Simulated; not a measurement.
# BaLiF3 (Pm-3m): the host for defect calculations, part 3 of 3

Aim: the runs on the perfect crystal BaLiF3 (Pm-3m) that a defect calculation needs first.

Plane-wave PAW DFT, r2SCAN; relaxation of the host's cell and atoms (the session's first sound run).

So far: The starting structure; Host cell relaxation; Primitive cell on a dense mesh; Self-consistent run; Defect free supercell relaxed from its symmetric sites.

## (6) Defect free supercell relaxed from displaced atoms

This step: plane-wave PAW DFT, r2SCAN; relaxation of the defect-free supercell from random displacements, a test of the host's stability.

The input, pristine.rattled/input.yaml:

```yaml
crystal:
  lattice:
    - [0.0, 7.963913084, 7.963913084]
    - [7.963913084, 0.0, 7.963913084]
    - [7.963913084, 7.963913084, 0.0]
  atoms:
    - { symbol: Ba, position: [0.0, 0.0, 0.0] }
    - { symbol: Ba, position: [0.25, 0.25, 0.25] }
    - { symbol: Li, position: [0.125, 0.125, 0.125] }
    - { symbol: Li, position: [0.375, 0.375, 0.375] }
    - { symbol: F, position: [0.0, 0.25, 0.25] }
    - { symbol: F, position: [0.25, 0.0, 0.0] }
    - { symbol: F, position: [0.0, 0.0, 0.25] }
    - { symbol: F, position: [0.25, 0.25, 0.0] }
    - { symbol: F, position: [0.0, 0.25, 0.0] }
    - { symbol: F, position: [0.25, 0.0, 0.25] }
    - { symbol: Ba, position: [0.0, 0.0, 0.5] }
    - { symbol: Ba, position: [0.25, 0.25, 0.75] }
    - { symbol: Li, position: [0.125, 0.125, 0.625] }
    - { symbol: Li, position: [0.375, 0.375, 0.875] }
    - { symbol: F, position: [0.0, 0.25, 0.75] }
    - { symbol: F, position: [0.25, 0.0, 0.5] }
    - { symbol: F, position: [0.0, 0.0, 0.75] }
    - { symbol: F, position: [0.25, 0.25, 0.5] }
    - { symbol: F, position: [0.0, 0.25, 0.5] }
    - { symbol: F, position: [0.25, 0.0, 0.75] }
    - { symbol: Ba, position: [0.0, 0.5, 0.0] }
    - { symbol: Ba, position: [0.25, 0.75, 0.25] }
    - { symbol: Li, position: [0.125, 0.625, 0.125] }
    - { symbol: Li, position: [0.375, 0.875, 0.375] }
    - { symbol: F, position: [0.0, 0.75, 0.25] }
    - { symbol: F, position: [0.25, 0.5, 0.0] }
    - { symbol: F, position: [0.0, 0.5, 0.25] }
    - { symbol: F, position: [0.25, 0.75, 0.0] }
    - { symbol: F, position: [0.0, 0.75, 0.0] }
    - { symbol: F, position: [0.25, 0.5, 0.25] }
    - { symbol: Ba, position: [0.0, 0.5, 0.5] }
    - { symbol: Ba, position: [0.25, 0.75, 0.75] }
    - { symbol: Li, position: [0.125, 0.625, 0.625] }
    - { symbol: Li, position: [0.375, 0.875, 0.875] }
    - { symbol: F, position: [0.0, 0.75, 0.75] }
    - { symbol: F, position: [0.25, 0.5, 0.5] }
    - { symbol: F, position: [0.0, 0.5, 0.75] }
    - { symbol: F, position: [0.25, 0.75, 0.5] }
    - { symbol: F, position: [0.0, 0.75, 0.5] }
    - { symbol: F, position: [0.25, 0.5, 0.75] }
    - { symbol: Ba, position: [0.5, 0.0, 0.0] }
    - { symbol: Ba, position: [0.75, 0.25, 0.25] }
    - { symbol: Li, position: [0.625, 0.125, 0.125] }
    - { symbol: Li, position: [0.875, 0.375, 0.375] }
    - { symbol: F, position: [0.5, 0.25, 0.25] }
    - { symbol: F, position: [0.75, 0.0, 0.0] }
    - { symbol: F, position: [0.5, 0.0, 0.25] }
    - { symbol: F, position: [0.75, 0.25, 0.0] }
    - { symbol: F, position: [0.5, 0.25, 0.0] }
    - { symbol: F, position: [0.75, 0.0, 0.25] }
    - { symbol: Ba, position: [0.5, 0.0, 0.5] }
    - { symbol: Ba, position: [0.75, 0.25, 0.75] }
    - { symbol: Li, position: [0.625, 0.125, 0.625] }
    - { symbol: Li, position: [0.875, 0.375, 0.875] }
    - { symbol: F, position: [0.5, 0.25, 0.75] }
    - { symbol: F, position: [0.75, 0.0, 0.5] }
    - { symbol: F, position: [0.5, 0.0, 0.75] }
    - { symbol: F, position: [0.75, 0.25, 0.5] }
    - { symbol: F, position: [0.5, 0.25, 0.5] }
    - { symbol: F, position: [0.75, 0.0, 0.75] }
    - { symbol: Ba, position: [0.5, 0.5, 0.0] }
    - { symbol: Ba, position: [0.75, 0.75, 0.25] }
    - { symbol: Li, position: [0.625, 0.625, 0.125] }
    - { symbol: Li, position: [0.875, 0.875, 0.375] }
    - { symbol: F, position: [0.5, 0.75, 0.25] }
    - { symbol: F, position: [0.75, 0.5, 0.0] }
    - { symbol: F, position: [0.5, 0.5, 0.25] }
    - { symbol: F, position: [0.75, 0.75, 0.0] }
    - { symbol: F, position: [0.5, 0.75, 0.0] }
    - { symbol: F, position: [0.75, 0.5, 0.25] }
    - { symbol: Ba, position: [0.5, 0.5, 0.5] }
    - { symbol: Ba, position: [0.75, 0.75, 0.75] }
    - { symbol: Li, position: [0.625, 0.625, 0.625] }
    - { symbol: Li, position: [0.875, 0.875, 0.875] }
    - { symbol: F, position: [0.5, 0.75, 0.75] }
    - { symbol: F, position: [0.75, 0.5, 0.5] }
    - { symbol: F, position: [0.5, 0.5, 0.75] }
    - { symbol: F, position: [0.75, 0.75, 0.5] }
    - { symbol: F, position: [0.5, 0.75, 0.5] }
    - { symbol: F, position: [0.75, 0.5, 0.75] }
basis:
  ecutwfc: 500
  xc_grid: 2
hamiltonian:
  xc: r2scan
kpoints:
  mp_grid: { grid: [1, 1, 1] }
scf:
  occupations: { method: fermi_dirac, width: 0.01 }
  max_iter: 80
output:
  forces: true
relax:
  f_tol: 0.01
  max_steps: 120
  random_displacement: { amplitude: 0.08, seed: 8390 }
checkpoint:
  write: "../pristine.rattled.run"
  compress: false
  write_wavefunctions: false
  write_every: 100000
```

Started as:

```
dft run input.yaml --threads 4 --pin off --max-ram 7536MiB --backend cpu --events-out ev --progress --plain --runs-dir out
```

Numbers of over 12 decimals in the logs are rounded to 6 here.

What it wrote:

```text
[...]
Crystal: 80 atoms, lattice volume = 1010.205 Å³
Basis set: ecut = 500 eV, 25749 PW (Γ), exchange–correlation on 180×180×180 points (8 copies of the dense FFT grid, shifted against one another)
Bands: 352, of which v1, the nominal top of the filled ones, is band 272 counted from 1 (271 counted from 0)
Symmetry: 1 space group operations
k-points: 1
[...]
SCF iter   1: F=—  HF=-137742.787812 eV  |F-HF|=—  |Δ(HF+E_count)|=         —  Δρ=9.98e-3  dr2=1.11e0  dr2_τ=1.61e0  ethr=1.77e-3  ⟨swp⟩=7.0  Hψ=1634  notcnv=0  defer=27
[...]
SCF iter   7: F=-137744.477811 eV  HF=-137744.477811 eV  |F-HF|=8.36e-8  |Δ(HF+E_count)|=   1.45e-6  Δρ=5.61e-6  dr2=3.39e-7  dr2_τ=3.63e-8  ethr=4.60e-10  ⟨swp⟩=4.0  Hψ=997  notcnv=0
SCF 1 converged in 7 iterations: F = -137744.477811 eV  dr2 = 3.39e-7
[...]
relax step   1: F+E_penalty+E_count = -137744.47781100 eV  Δ(F+E_penalty+E_count) = +0.000e0 eV  max|allowed force component| = 8.614e-1 eV/Å  Δτ_max = 0.0000 Å  (7 SCF iters, dr2 threshold 2.50e-6 eV, accepted)
[...]
relax step   2: F+E_penalty+E_count = -137744.95496241 eV  Δ(F+E_penalty+E_count) = -4.772e-1 eV  max|allowed force component| = 1.079e0 eV/Å  Δτ_max = 0.1950 Å  (6 SCF iters, dr2 threshold 4.64e-5 eV, accepted)
relax step   3: F+E_penalty+E_count = -137745.63166025 eV  Δ(F+E_penalty+E_count) = -6.767e-1 eV  max|allowed force component| = 1.645e-2 eV/Å  Δτ_max = 0.1095 Å  (6 SCF iters, dr2 threshold 7.28e-5 eV, accepted)
relax step   4: F+E_penalty+E_count = -137745.63166287 eV  Δ(F+E_penalty+E_count) = -2.612e-6 eV  max|allowed force component| = 1.508e-2 eV/Å  Δτ_max = 0.0000 Å  (4 SCF iters, accepted)
relax step   5: F+E_penalty+E_count = -137745.63290722 eV  Δ(F+E_penalty+E_count) = -1.244e-3 eV  max|allowed force component| = 1.573e-3 eV/Å  Δτ_max = 0.0091 Å  (6 SCF iters, accepted)
relax step   6: F+E_penalty+E_count = -137745.63012062 eV  Δ(F+E_penalty+E_count) = +2.787e-3 eV  max|allowed force component| = 3.112e-2 eV/Å  Δτ_max = 0.0124 Å  (6 SCF iters, rejected (line search))
[...]
SCF iter   2: F=-137745.632907 eV  HF=-137745.632907 eV  |F-HF|=1.54e-9  |Δ(HF+E_count)|=   1.80e-5  Δρ=5.66e-7  dr2=1.61e-9  dr2_τ=3.79e-10  ethr=1.00e-12  ⟨swp⟩=4.0  Hψ=1064  notcnv=0
SCF 7 converged in 2 iterations: F = -137745.632907 eV  dr2 = 1.61e-9
relax step   7: F+E_penalty+E_count = -137745.63290723 eV  Δ(F+E_penalty+E_count) = -1.193e-9 eV  max|allowed force component| = 1.571e-3 eV/Å  Δτ_max = 0.0000 Å  (2 SCF iters, accepted)
NSCF: frozen V_eff on 1 k-points
the band table was solved once a step of the walk had ended and its energy, with any forces and stress, was formed, with the checks that follow a solve (1436 applications of the Hamiltonian). They found nothing against the state; [...]
[...]
SCF iter   2: F=-137745.632907 eV  HF=-137745.632907 eV  |F-HF|=5.82e-10  |Δ(HF+E_count)|=   1.14e-9  Δρ=3.34e-7  dr2=6.49e-10  dr2_τ=1.18e-10  ethr=1.00e-12  ⟨swp⟩=2.0  Hψ=628  notcnv=0
SCF 8 converged in 2 iterations: F = -137745.632907 eV  dr2 = 6.49e-10
[...]
SCF converged after 2 iterations
Free energy (F): -137745.632907 eV
[...]
Internal energy: -137745.632907 eV  (E = F + TS)
E sigma→0 (E₀):  -137745.632907 eV
Fermi energy:    8.141526 eV
[...]
--- Forces (eV/Å), atoms counted from 1 ---
  atom   1  Ba    -0.00009152    -0.00001210    -0.00016645
  atom   2  Ba    -0.00015914    -0.00011195    -0.00055768
  atom   3  Li     0.00090323    -0.00169630     0.00085340
  atom   4  Li     0.00076806    -0.00158119     0.00052213
  atom   5  F      0.00089096     0.00069258     0.00088008
  atom   6  F      0.00087181     0.00002853    -0.00016457
  atom   7  F      0.00068692    -0.00006186     0.00072675
  atom   8  F     -0.00030622     0.00104789     0.00118210
  atom   9  F      0.00057531    -0.00081848     0.00069244
  atom  10  F      0.00019372    -0.00140373    -0.00034745
  atom  11  Ba    -0.00023462    -0.00006014    -0.00023562
  atom  12  Ba    -0.00006294     0.00010437    -0.00022669
  atom  13  Li     0.00075185    -0.00148187     0.00108661
  atom  14  Li     0.00099228    -0.00159763     0.00075558
  atom  15  F      0.00090293     0.00061982     0.00076277
  atom  16  F      0.00102523    -0.00032975     0.00002793
  atom  17  F      0.00062037     0.00008220     0.00071440
  atom  18  F      0.00005893     0.00066977     0.00119014
  atom  19  F      0.00052170    -0.00116911     0.00036185
  atom  20  F     -0.00016554    -0.00127053    -0.00019631
  atom  21  Ba    -0.00003479     0.00000412    -0.00038676
  atom  22  Ba    -0.00026016     0.00042425    -0.00031483
  atom  23  Li     0.00094183    -0.00151014     0.00108072
  atom  24  Li     0.00128871    -0.00148852     0.00070323
  atom  25  F      0.00084262     0.00067570     0.00056849
  atom  26  F      0.00086219     0.00032401    -0.00009466
  atom  27  F      0.00068572     0.00003267     0.00077179
  atom  28  F     -0.00022764     0.00063807     0.00090797
  atom  29  F      0.00028810    -0.00077333     0.00066565
  atom  30  F      0.00020305    -0.00116691    -0.00000657
  atom  31  Ba    -0.00006402    -0.00016919    -0.00009329
  atom  32  Ba    -0.00003063     0.00030038    -0.00059363
  atom  33  Li     0.00098122    -0.00143569     0.00100415
  atom  34  Li     0.00084144    -0.00153647     0.00112238
  atom  35  F      0.00083777     0.00037906     0.00061570
  atom  36  F      0.00097008    -0.00005782    -0.00006804
  atom  37  F      0.00058307     0.00001427     0.00086021
  atom  38  F      0.00008125     0.00066092     0.00111267
  atom  39  F      0.00034982    -0.00107372     0.00079237
  atom  40  F     -0.00003253    -0.00122199    -0.00009483
[...]
atom  69  F      0.00057292    -0.00092479     0.00052876
  atom  70  F     -0.00010824    -0.00145643    -0.00001302
  atom  71  Ba    -0.00031988    -0.00003011    -0.00035805
  atom  72  Ba    -0.00020787    -0.00023079    -0.00000032
  atom  73  Li     0.00094048    -0.00164447     0.00119637
  atom  74  Li     0.00089358    -0.00199699     0.00136535
  atom  75  F      0.00093814     0.00075286     0.00058665
  atom  76  F      0.00088563    -0.00015618    -0.00034188
  atom  77  F      0.00068841    -0.00000166     0.00054358
  atom  78  F     -0.00026419     0.00076478     0.00083662
  atom  79  F      0.00063129    -0.00096716     0.00054979
  atom  80  F     -0.00019076    -0.00126917    -0.00028583
  max |Σ_I F_I| component: 3.48e-2 eV/Å
--- Band table (eV) ---
[...]
--- Relaxed structure (7 steps of the walk, 6 accepted, 0 SCFs on fresh bases) ---
  F+E_penalty+E_count = -137745.63290723 eV   max|allowed force component| = 1.571e-3 eV/Å
  atoms:
    - { symbol: Ba, position: [0.000378, -0.001416, 0.000513] }
    - { symbol: Ba, position: [0.250391, 0.248588, 0.250505] }
    - { symbol: Li, position: [0.125386, 0.123599, 0.125510] }
    - { symbol: Li, position: [0.375388, 0.373611, 0.375500] }
    - { symbol: F, position: [0.000289, 0.248553, 0.250534] }
    - { symbol: F, position: [0.250450, -0.001409, 0.000499] }
    - { symbol: F, position: [0.000478, -0.001514, 0.250503] }
    - { symbol: F, position: [0.250270, 0.248674, 0.000507] }
    - { symbol: F, position: [0.000358, 0.248492, 0.000522] }
    - { symbol: F, position: [0.250412, -0.001360, 0.250492] }
    - { symbol: Ba, position: [0.000388, -0.001422, 0.500517] }
    - { symbol: Ba, position: [0.250380, 0.248585, 0.750510] }
    - { symbol: Li, position: [0.125381, 0.123599, 0.625512] }
    - { symbol: Li, position: [0.375383, 0.373603, 0.875502] }
    - { symbol: F, position: [0.000291, 0.248565, 0.750523] }
    - { symbol: F, position: [0.250462, -0.001436, 0.500509] }
    - { symbol: F, position: [0.000463, -0.001499, 0.750491] }
    - { symbol: F, position: [0.250309, 0.248643, 0.500508] }
    - { symbol: F, position: [0.000395, 0.248499, 0.500504] }
    - { symbol: F, position: [0.250382, -0.001357, 0.750511] }
    - { symbol: Ba, position: [0.000385, 0.498583, 0.000509] }
    - { symbol: Ba, position: [0.250372, 0.748595, 0.250503] }
    - { symbol: Li, position: [0.125376, 0.623600, 0.125505] }
    - { symbol: Li, position: [0.375401, 0.873593, 0.375492] }
    - { symbol: F, position: [0.000295, 0.748562, 0.250530] }
    - { symbol: F, position: [0.250438, 0.498604, 0.000481] }
    - { symbol: F, position: [0.000465, 0.498497, 0.250485] }
    - { symbol: F, position: [0.250291, 0.748662, 0.000510] }
    - { symbol: F, position: [0.000357, 0.748513, 0.000522] }
    - { symbol: F, position: [0.250385, 0.498628, 0.250498] }
    - { symbol: Ba, position: [0.000386, 0.498577, 0.500516] }
    - { symbol: Ba, position: [0.250387, 0.748594, 0.750494] }
    - { symbol: Li, position: [0.125381, 0.623594, 0.625507] }
    - { symbol: Li, position: [0.375375, 0.873602, 0.875512] }
    - { symbol: F, position: [0.000311, 0.748553, 0.750533] }
    - { symbol: F, position: [0.250441, 0.498579, 0.500502] }
    - { symbol: F, position: [0.000459, 0.498493, 0.750511] }
    - { symbol: F, position: [0.250302, 0.748648, 0.500495] }
    - { symbol: F, position: [0.000359, 0.748493, 0.500534] }
    - { symbol: F, position: [0.250399, 0.498635, 0.750492] }
    - { symbol: Ba, position: [0.500388, -0.001417, 0.000516] }
    - { symbol: Ba, position: [0.750390, 0.248580, 0.250522] }
    - { symbol: Li, position: [0.625384, 0.123607, 0.125515] }
    - { symbol: Li, position: [0.875387, 0.373594, 0.375514] }
    - { symbol: F, position: [0.500298, 0.248570, 0.250516] }
    - { symbol: F, position: [0.750444, -0.001413, 0.000502] }
    - { symbol: F, position: [0.500483, -0.001511, 0.250498] }
    - { symbol: F, position: [0.750287, 0.248658, 0.000504] }
    - { symbol: F, position: [0.500352, 0.248501, 0.000523] }
    - { symbol: F, position: [0.750397, -0.001351, 0.250502] }
    - { symbol: Ba, position: [0.500383, -0.001410, 0.500515] }
    - { symbol: Ba, position: [0.750389, 0.248572, 0.750511] }
    - { symbol: Li, position: [0.625380, 0.123576, 0.625534] }
    - { symbol: Li, position: [0.875370, 0.373587, 0.875529] }
    - { symbol: F, position: [0.500292, 0.248550, 0.750538] }
    - { symbol: F, position: [0.750455, -0.001415, 0.500508] }
    - { symbol: F, position: [0.500465, -0.001499, 0.750487] }
    - { symbol: F, position: [0.750311, 0.248633, 0.500546] }
    - { symbol: F, position: [0.500383, 0.248507, 0.500510] }
    - { symbol: F, position: [0.750390, -0.001386, 0.750524] }
    - { symbol: Ba, position: [0.500382, 0.498588, 0.000506] }
    - { symbol: Ba, position: [0.750383, 0.748580, 0.250524] }
    - { symbol: Li, position: [0.625364, 0.623587, 0.125530] }
    - { symbol: Li, position: [0.875374, 0.873595, 0.375526] }
    - { symbol: F, position: [0.500303, 0.748559, 0.250515] }
    - { symbol: F, position: [0.750431, 0.498569, 0.000527] }
    - { symbol: F, position: [0.500442, 0.498510, 0.250492] }
    - { symbol: F, position: [0.750302, 0.748634, 0.000521] }
    - { symbol: F, position: [0.500371, 0.748504, 0.000506] }
    - { symbol: F, position: [0.750377, 0.498618, 0.250535] }
    - { symbol: Ba, position: [0.500383, 0.498583, 0.500514] }
    - { symbol: Ba, position: [0.750380, 0.748573, 0.750526] }
    - { symbol: Li, position: [0.625384, 0.623592, 0.625514] }
    - { symbol: Li, position: [0.875382, 0.873576, 0.875533] }
    - { symbol: F, position: [0.500289, 0.748572, 0.750515] }
    - { symbol: F, position: [0.750470, 0.498581, 0.500505] }
    - { symbol: F, position: [0.500477, 0.498493, 0.750487] }
    - { symbol: F, position: [0.750289, 0.748668, 0.500510] }
    - { symbol: F, position: [0.500382, 0.748488, 0.500505] }
    - { symbol: F, position: [0.750387, 0.498647, 0.750512] }
```

Run time: 1.8 min. Hardware: 4 threads of Arm Neoverse V2, shared host; peak memory 2 GiB; 7 min of CPU time.

Relaxation path:

```csv
step,energy less that of the first step (eV),largest force component (eV/Å)
1,0.0000,0.8614
2,-0.4772,1.0795
3,-1.1538,0.0164
4,-1.1539,0.0151
5,-1.1551,0.0016
6,-1.1523,0.0311
7,-1.1551,0.0016
```

Relaxation step 6 was tried and not accepted.

The relaxation ends 14 meV an atom lower than the displaced start, with a largest force component of 0.0016 eV/Å.

## (7) Summary of results

```yaml
primitive_cell_vectors_lengths: 3.982, 3.982, 3.982 Å
supercell_relaxed_in_its_symmetry_less_the_displaced_and_relaxed_one: 0.000 eV
energy_an_atom_at_the_zone_centre_alone_less_that_on_the_dense_mesh: 0.008 eV
```

In words: Step 6: The energy fell by 1.155 eV from the randomly displaced start; the atoms end within 0.005 Å of the sites as typed, once the mean shift is taken out. The displaced cell ends within 0.01 eV of the symmetric one relaxed in its symmetry, so no lower structure shows in this supercell. All at zero temperature.

[Logs are printed without paths, hosts, clocks, repeated set-up lines and the standing remarks that a program may print on its own settings, such as how far it seeks lower states.]

[Hosts, paths, dates, database ids (printed as entryN), source tags and the programs' standing remarks are cut or masked in the printed files.]

[Runs of the host that timed out are not shown.]

[For some hosts the program warned that the k-mesh of the response run may be too coarse for force constants and the static dielectric constant; such warnings are not always shown.]
